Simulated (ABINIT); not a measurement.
An input for ABINIT 10.8.3 (GeAs (P-1)):

```
acell 3*1.0 Angstrom
rprim 
  3.787645495100 0.000000000000 -0.000000000000
  1.887995809900 8.255330225300 -0.000000000000
  0.004395107100 2.585359064700 9.476720367000
ntypat 2
znucl 32 33
natom 12
typat 1 1 1 1 1 1 2 2 2 2 2 2
xred 
  0.260120580000 0.479682530000 0.209101050000
  0.739879420000 0.520317470000 0.790898950000
  0.368224670000 0.261565110000 0.080830180000
  0.631775330000 0.738434890000 0.919169820000
  0.931813580000 0.135015620000 0.409409910000
  0.068186420000 0.864984380000 0.590590090000
  0.662321930000 0.675741020000 0.177518430000
  0.337678070000 0.324258980000 0.822481570000
  0.960767890000 0.074929880000 0.174375210000
  0.039232110000 0.925070120000 0.825624790000
  0.346341840000 0.306570800000 0.453004340000
  0.653658160000 0.693429200000 0.546995660000
pp_dirpath "pseudos"
pseudos "Ge.upf, As.upf"
ecut 56
ngkpt 4 1 1
nshiftk 1
shiftk 0 0 0
kptopt 1
chksymbreak 0
istwfk *1
occopt 1
irdwfk 1
optdriver 4
nband 295
gwcalctyp 10
ecutsigx 56
symsigma 1
nkptgw 3
kptgw 
  0.0000000000 0.0000000000 0.0000000000
  0.2500000000 0.0000000000 0.0000000000
  0.5000000000 0.0000000000 0.0000000000
bdgw 
  109 148
  109 148
  109 148
ecuteps 3.3
irdscr 1
ppmodel 1
indata_prefix "in"
outdata_prefix "out"
tmpdata_prefix "tmp"
```

```sh
OMP_NUM_THREADS=1 mpirun -n 4 abinit run.abi > log
```

Question: Estimate wall time and host memory on 4 MPI ranks of AMD EPYC 7R43, shared host.

It took 10 min; on shared hardware allow 5.1 min to 20 min. Peak host memory was 12 GiB.

[Paths, hosts, dates, memory and timing lines, banners, echoed tables and standing remarks are left out of the program output.]

[Logs are printed without paths, hosts, clocks, repeated set-up lines and the standing remarks that a program may print on its own settings, such as how far it seeks lower states.]

[Runs of the session that timed out or met a known fault of the program may be left out.]

[Hosts, paths, dates, database ids (printed as entryN), source tags and the programs' standing remarks are cut or masked in the printed files.]

[G0W0 gaps are taken among the corrected bands and points alone; a level outside them can change the order at an edge.]

[Where the unnamed code stands beside ABINIT at settings called matched, ABINIT's density can come from a denser mesh and the files from another edition; pairs whose starting gaps differed by over 0.03 eV were left out, so agreement reads better than it is.]
